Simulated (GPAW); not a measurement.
**BP (P6_3mc): G0W0 with GPAW, start to end**

How does a plane-wave GW calculation on BP (P6_3mc) run from the first input to the gap?

Program: GPAW 26.7.0. Level of theory: LDA and many-body steps on it, plane waves. Results are calculated unless marked as measured.

Most raw output is cut from this account.

## Step 1: Set-up

The structure is hexagonal, space group P6_3mc (No. 186). The conventional cell has a = 3.188 Å, b = 3.188 Å, c = 5.290 Å, α = 90.00°, β = 90.00°, γ = 120.00°. Nearest to B lie 4 P at 1.96 to 1.98 Å. P has 4 B at 1.96 to 1.98 Å nearest. Farther neighbours are not listed.

The cell and positions are those that the Materials Project relaxed with its own functionals (PBE, PBE+U or r2SCAN), kept fixed. This is not the form that BP usually takes at ambient conditions.

## Step 2: Ground state

This step: GPAW 26.7.0; DFT, LDA, plane waves, PAW.

The ground-state density comes first.

run.py

```python
import json
import numpy as np
from gpaw.mpi import world
from ase import Atoms
from gpaw import GPAW, PW, FermiDirac

atoms = Atoms(['B', 'B', 'P', 'P'],
    cell=[[3.1883156361, 0.0000000000, 0.0000000000],
      [-1.5941578181, 2.7611623362, 0.0000000000],
      [0.0000000000, 0.0000000000, 5.2900735300]],
    scaled_positions=[[0.6666666667, 0.3333333333, 0.5004073400],
      [0.3333333333, 0.6666666667, 0.0004073400],
      [0.6666666667, 0.3333333333, 0.8745926600],
      [0.3333333333, 0.6666666667, 0.3745926600]],
    pbc=(True, True, True))
calc = GPAW(mode=PW(600),
    xc='LDA',
    kpts={'size': (9, 9, 4), 'gamma': True},
    occupations=FermiDirac(0.001),
    nbands=-8,
    convergence={'density': 1e-6, 'bands': -3},
    maxiter=100,
    txt='gs.txt')
atoms.calc = calc
res = {'energy': atoms.get_potential_energy()}
kpts = calc.get_ibz_k_points()
res['kpts'] = kpts
res['eigenvalues'] = [calc.get_eigenvalues(kpt=k) for k in range(len(kpts))]
res['n_electrons'] = calc.get_number_of_electrons()
calc.write('gs.gpw')

if world.rank == 0:
    with open('result.json', 'w') as f:
        json.dump(res, f, default=lambda x: x.tolist())
```

Launch:

```sh
mpirun -n 4 gpaw python run.py
```

Wall time 6.9 s (4 MPI ranks of Arm Neoverse V1, shared host); peak memory 0.64 GiB; 27 s of CPU time.

Numbers from this step:

```
total energy               : -28.68 eV
gap                        : 0.9095 eV
k of the valence top       : 0, 0, 0
k of the conduction bottom : 0.3333, 0.3333, 0
least direct gap           : 2.720 eV
```

The gap is indirect, with the least direct gap 1.81 eV higher.

## Step 3: Bands along the symmetry lines

Levels along a band path, at the cheap level, show where the edges lie and whether the meshes to come will hold them.

run.py

```python
import json
import numpy as np
from gpaw.mpi import world
from gpaw import GPAW

path = [[0.000000, 0.000000, 0.000000],
    [0.062500, 0.000000, 0.000000],
    [0.125000, 0.000000, 0.000000],
    [0.187500, 0.000000, 0.000000],
    [0.250000, 0.000000, 0.000000],
    [0.312500, 0.000000, 0.000000],
    [0.375000, 0.000000, 0.000000],
    [0.437500, 0.000000, 0.000000],
    [0.500000, 0.000000, 0.000000],
    [0.479167, 0.041667, 0.000000],
    [0.458333, 0.083333, 0.000000],
    [0.437500, 0.125000, 0.000000],
    [0.416667, 0.166667, 0.000000],
    [0.395833, 0.208333, 0.000000],
    [0.375000, 0.250000, 0.000000],
    [0.354167, 0.291667, 0.000000],
    [0.333333, 0.333333, 0.000000],
    [0.291667, 0.291667, 0.000000],
    [0.250000, 0.250000, 0.000000],
    [0.208333, 0.208333, 0.000000],
    [0.166667, 0.166667, 0.000000],
    [0.125000, 0.125000, 0.000000],
    [0.083333, 0.083333, 0.000000],
    [0.041667, 0.041667, 0.000000],
    [0.000000, 0.000000, 0.000000],
    [0.000000, 0.000000, 0.062500],
    [0.000000, 0.000000, 0.125000],
    [0.000000, 0.000000, 0.187500],
    [0.000000, 0.000000, 0.250000],
    [0.000000, 0.000000, 0.312500],
    [0.000000, 0.000000, 0.375000],
    [0.000000, 0.000000, 0.437500],
    [0.000000, 0.000000, 0.500000],
    [0.062500, 0.000000, 0.500000],
    [0.125000, 0.000000, 0.500000],
    [0.187500, 0.000000, 0.500000],
    [0.250000, 0.000000, 0.500000],
    [0.312500, 0.000000, 0.500000],
    [0.375000, 0.000000, 0.500000],
    [0.437500, 0.000000, 0.500000],
    [0.500000, 0.000000, 0.500000],
    [0.479167, 0.041667, 0.500000],
    [0.458333, 0.083333, 0.500000],
    [0.437500, 0.125000, 0.500000],
    [0.416667, 0.166667, 0.500000],
    [0.395833, 0.208333, 0.500000],
    [0.375000, 0.250000, 0.500000],
    [0.354167, 0.291667, 0.500000],
    [0.333333, 0.333333, 0.500000],
    [0.291667, 0.291667, 0.500000],
    [0.250000, 0.250000, 0.500000],
    [0.208333, 0.208333, 0.500000],
    [0.166667, 0.166667, 0.500000],
    [0.125000, 0.125000, 0.500000],
    [0.083333, 0.083333, 0.500000],
    [0.041667, 0.041667, 0.500000],
    [0.000000, 0.000000, 0.500000],
    [0.500000, 0.000000, 0.500000],
    [0.500000, 0.000000, 0.437500],
    [0.500000, 0.000000, 0.375000],
    [0.500000, 0.000000, 0.312500],
    [0.500000, 0.000000, 0.250000],
    [0.500000, 0.000000, 0.187500],
    [0.500000, 0.000000, 0.125000],
    [0.500000, 0.000000, 0.062500],
    [0.500000, -0.000000, 0.000000],
    [0.333333, 0.333333, 0.500000],
    [0.333333, 0.333333, 0.437500],
    [0.333333, 0.333333, 0.375000],
    [0.333333, 0.333333, 0.312500],
    [0.333333, 0.333333, 0.250000],
    [0.333333, 0.333333, 0.187500],
    [0.333333, 0.333333, 0.125000],
    [0.333333, 0.333333, 0.062500],
    [0.333333, 0.333333, 0.000000]]
calc = GPAW('gs.gpw').fixed_density(kpts=path,
    symmetry='off',
    nbands=18,
    convergence={'bands': 14},
    txt='bands.txt')
res = {}
kpts = calc.get_ibz_k_points()
res['kpts'] = kpts
res['eigenvalues'] = [calc.get_eigenvalues(kpt=k) for k in range(len(kpts))]
res['n_electrons'] = calc.get_number_of_electrons()

if world.rank == 0:
    with open('result.json', 'w') as f:
        json.dump(res, f, default=lambda x: x.tolist())
```

Launch:

```sh
mpirun -n 4 gpaw python run.py
```

Run time: 9.3 s. Hardware: 4 MPI ranks; peak memory 0.71 GiB.

Numbers from this step:

```yaml
gap: 0.9095 eV
k_of_the_valence_top: 0, 0, 0
k_of_the_conduction_bottom: 0.3333, 0.3333, 0
least_direct_gap: 2.720 eV
```

The gap is 0.910 eV, as in the run before at this level.

Electronic bands along the path, in eV, zero at the top of the highest filled band; v1 is the highest filled band, c1 the lowest empty one:

| point | v4 | v3 | v2 | v1 | c1 | c2 | c3 | c4 |
| --- | --- | --- | --- | --- | --- | --- | --- | --- |
| Γ | -2.11 | -0.44 | 0.00 | 0.00 | 2.72 | 2.72 | 3.17 | 3.21 |
| halfway | -3.52 | -3.48 | -1.87 | -1.25 | 1.87 | 3.97 | 4.35 | 5.23 |
| M | -6.41 | -4.35 | -4.26 | -2.06 | 1.12 | 3.69 | 4.43 | 4.65 |
| halfway | -6.45 | -5.60 | -4.35 | -3.51 | 1.89 | 3.55 | 5.98 | 6.71 |
| K | -7.30 | -5.03 | -5.03 | -4.82 | 0.91 | 7.27 | 7.27 | 7.57 |
| halfway | -4.80 | -3.82 | -2.25 | -2.10 | 3.05 | 3.73 | 4.52 | 5.25 |
| Γ | -2.11 | -0.44 | 0.00 | 0.00 | 2.72 | 2.72 | 3.17 | 3.21 |
| halfway | -1.89 | -1.89 | -0.47 | -0.47 | 3.17 | 3.17 | 3.35 | 3.73 |
| A | -1.28 | -1.28 | -1.28 | -1.28 | 3.67 | 3.67 | 4.12 | 4.12 |
| halfway | -4.05 | -4.05 | -2.60 | -2.60 | 2.58 | 2.58 | 5.23 | 5.23 |
| L | -3.44 | -3.44 | -3.32 | -3.32 | 2.11 | 2.11 | 2.65 | 2.65 |
| halfway | -5.18 | -5.18 | -3.02 | -3.02 | 2.81 | 2.81 | 4.34 | 4.34 |
| H | -6.51 | -6.51 | -2.85 | -2.85 | 3.12 | 3.12 | 4.77 | 4.77 |
| halfway | -3.98 | -3.98 | -3.63 | -3.63 | 3.77 | 3.77 | 4.96 | 4.96 |
| A | -1.28 | -1.28 | -1.28 | -1.28 | 3.67 | 3.67 | 4.12 | 4.12 |
| jump to L | -3.44 | -3.44 | -3.32 | -3.32 | 2.11 | 2.11 | 2.65 | 2.65 |
| halfway | -5.13 | -4.11 | -3.36 | -2.56 | 1.39 | 2.54 | 3.56 | 5.18 |
| M | -6.41 | -4.35 | -4.26 | -2.06 | 1.12 | 3.69 | 4.43 | 4.65 |
| jump to H | -6.51 | -6.51 | -2.85 | -2.85 | 3.12 | 3.12 | 4.77 | 4.77 |
| halfway | -7.27 | -5.45 | -3.90 | -3.90 | 2.11 | 4.71 | 4.71 | 7.21 |
| K | -7.30 | -5.03 | -5.03 | -4.82 | 0.91 | 7.27 | 7.27 | 7.57 |

## Step 4: Empty states on the mesh, 3×3×2 mesh, 115 bands

The sums over transitions need many empty states on a uniform mesh; this step solves for them.

run.py

```python
import json
import numpy as np
from gpaw.mpi import world
from gpaw import GPAW

calc = GPAW('gs.gpw').fixed_density(kpts={'size': (3, 3, 2), 'gamma': True},
    parallel={'domain': 1, 'band': 1},
    txt='nscf.txt')
calc.diagonalize_full_hamiltonian(nbands=115)
calc.write('full.gpw', mode='all')
res = {}
kpts = calc.get_ibz_k_points()
res['kpts'] = kpts
res['eigenvalues'] = [calc.get_eigenvalues(kpt=k) for k in range(len(kpts))]
res['n_electrons'] = calc.get_number_of_electrons()

if world.rank == 0:
    with open('result.json', 'w') as f:
        json.dump(res, f, default=lambda x: x.tolist())
```

Launch:

```sh
mpirun -n 4 gpaw python run.py
```

Elapsed: 12 s, on 4 MPI ranks; peak memory 1.2 GiB.

This step gave:

```
gap                                                           : 0.9095 eV
k of the valence top                                          : 0, 0, 0
k of the conduction bottom                                    : 0.3333, 0.3333, 0
least direct gap                                              : 2.720 eV
k points computed                                             : 6
lowest point of the top converged band, above the valence top : 83.3710 eV
```

On this mesh the gap is 0.910 eV.

## Step 5: Screening and self-energy, 3×3×2 mesh, 105 bands, screening to 100 eV

Now the one-shot GW correction: screening in the RPA, then the self-energy of the levels asked for.

This step: G0W0 on LDA, plane waves, PAW.

run.py

```python
import json
import numpy as np
from gpaw.mpi import world
from gpaw.response.g0w0 import G0W0

gw = G0W0('full.gpw',
    filename='gw',
    kpts=[0, 4],
    bands=(6, 10),
    ecut=100,
    nbands=105,
    integrate_gamma='WS',
    ppa=True)
gw.calculate()
res = {mode: {k: v for k, v in r.items() if k != 'sigma_eskwn'}
       for mode, r in gw.all_results.items()}

if world.rank == 0:
    with open('result.json', 'w') as f:
        json.dump(res, f, default=lambda x: x.tolist())
```

Launch:

```sh
mpirun -n 4 gpaw python run.py
```

It took 8.5 s on 4 MPI ranks; peak memory 0.99 GiB.

Numbers from this step:

* G0W0 gap on the points computed: 1.486 eV
* least direct G0W0 gap on the computed points: 3.549 eV
* Z at the valence top: 0.7965
* Z at the conduction bottom: 0.8160
* starting gap on the mesh: 0.9095 eV
* k of the valence top: 0, 0, 0
* k of the conduction bottom: 0.3333, 0.3333, 0

The gap on the mesh goes from 0.91 eV to 1.49 eV, a correction of +0.58 eV.

Limits: finite bands, cutoff and mesh; coarse k mesh. v1 is the top filled band, c1 the lowest empty one. Levels before and after the correction, in eV, zero at the valence-band top of each column:

|  | conduction bottom | valence top |
| --- | --- | --- |
| Kohn-Sham | 0.91 | 0.00 |
| G0W0 | 1.49 | 0.00 |

|  | level | energy (eV) |
| --- | --- | --- |
| Kohn-Sham | Γ v2-v1 | 0.000 |
| Kohn-Sham | Γ c1-c2 | 2.720 |
| Kohn-Sham | (0.333 0.333 0) v2 | -5.027 |
| Kohn-Sham | (0.333 0.333 0) v1 | -4.818 |
| Kohn-Sham | (0.333 0.333 0) c1 | 0.910 |
| Kohn-Sham | (0.333 0.333 0) c2 | 7.273 |
| G0W0 | Γ v2-v1 | 0.000 |
| G0W0 | Γ c1-c2 | 3.549 |
| G0W0 | (0.333 0.333 0) v2 | -5.259 |
| G0W0 | (0.333 0.333 0) v1 | -5.065 |
| G0W0 | (0.333 0.333 0) c1 | 1.486 |
| G0W0 | (0.333 0.333 0) c2 | 8.323 |

## Step 6: Where the time went

Times are wall times on 4 MPI ranks of Arm Neoverse V1, shared host, good to a factor of about two.

| step | time | share | memory (GiB) |
| --- | --- | --- | --- |
| ground state | 6.9 s | 19 % | 0.64 |
| bands along the symmetry lines | 9.3 s | 26 % | 0.71 |
| empty states on the mesh | 12 s | 32 % | 1.2 |
| screening and self-energy | 8.5 s | 23 % | 0.99 |

## Step 7: What came out

```json
{
 "LDA gap": "0.91 eV, indirect",
 "G0W0 gap on the mesh": "1.49 eV",
 "GW settings": "3×3×2 mesh, 105 bands, screening to 100 eV, Godby-Needs plasmon pole",
 "known limits": "not at the basis limit; coarse k mesh"
}
```

In words: G0W0 moves the gap on the mesh from 0.91 eV to 1.49 eV (+0.58 eV), with Z of 0.80 and 0.82 at the edges. Only 2 of the mesh's irreducible points were corrected, so a valley elsewhere could overtake. Bands and cutoff are finite, so the gap is not at the basis limit. The miss can reach some tenths of an eV and take either sign; the mesh is an error of its own. These stock PAW sets were not made for GW. In the G0W0 run levels were corrected at 2 k points alone, so a gap called «on the mesh» is the least over those, and an edge elsewhere would be missed. The 3×3×2 mesh is coarse for this cell, which bears on the long-range parts of exchange and screening.

[Paths, hosts, dates, memory and timing lines, banners, echoed tables and standing remarks are left out of the program output.]

[Logs are printed without paths, hosts, clocks, repeated set-up lines and the standing remarks that a program may print on its own settings, such as how far it seeks lower states.]

[Runs of the session that timed out or met a known fault of the program may be left out.]

[Hosts, paths, dates, database ids (printed as entryN), source tags and the programs' standing remarks are cut or masked in the printed files.]
